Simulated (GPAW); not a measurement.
# CaF2 (Fm-3m): refractive index against wavelength

The refractive index of CaF2 (Fm-3m) below the direct gap (7.15 eV on the mesh) is read from one computed spectrum, n = √(Re ε).

Cell: a, b, c = 3.862, 3.862, 3.862 Å (primitive vectors), 3 atoms.

Method: GPAW 26.7.0, LDA, RPA, k-mesh 10×10×10, local fields up to 50 eV, Lorentzian half width 0.15 eV.

Launch of the response step: `OMP_NUM_THREADS=1 python df.py`. The run took 51 s, its band step included, on 1 thread of Arm Neoverse V1, on a shared host.

| wavelength (nm) | photon energy E (eV) | n |
| --- | --- | --- |
| 532 | 2.331 | 1.5185 |
| 450 | 2.755 | 1.5249 |
| 405 | 3.061 | 1.5304 |
| 365 | 3.397 | 1.5373 |
| 308 | 4.025 | 1.5533 |
| 266 | 4.661 | 1.5744 |
| 248 | 4.999 | ? |

In the single-oscillator model n² − 1 = E₀E_d/(E₀² − E²), so 1/(n² − 1) = E₀/E_d − E²/(E₀E_d) is linear in E².

Working, on the rows shown:

| x = E² (eV²) | y = 1/(n² − 1) |
| --- | --- |
| 5.43137 | 0.765789 |
| 7.59115 | 0.754535 |
| 9.37179 | 0.745088 |
| 11.5384 | 0.733519 |
| 16.2043 | 0.707844 |
| 21.7255 | 0.676254 |

Means: x̄ = 11.977, ȳ = 0.7305. Σ(x − x̄)(y − ȳ) = -1, Σ(x − x̄)² = 182. Slope = -1 / 182 = -0.005497; intercept = ȳ − slope · x̄ = 0.79635. Turned back into n, the line misses the rows shown by at most 0.00046.

Predict the last column of the withheld row from the fit.

At x = 24.994 the line gives y = 0.65895, that is 1.5867. The run gave 1.5882, so the extrapolation is off by 0.0015, 2 % of the range in the table.

Refitted with all rows, the slope is -0.005568 and the intercept 0.79703. These give E₀ = √(intercept/−slope) = 11.96 eV and E_d = E₀/intercept = 15.0 eV; E₀ is 1.7 times the direct gap. The electronic limit at long wavelengths, without lattice vibrations, is n = √(1 + 1/intercept) = 1.502. Excitons are left out; LDA gaps are as a rule too small. The values come from a sum over the points of one k-mesh and carry its error, which grows as the direct gap shrinks. This version of GPAW has incomplete matrix elements in the optical limit, which can lower ε − 1 by up to a tenth where first-row anions or d states rule.
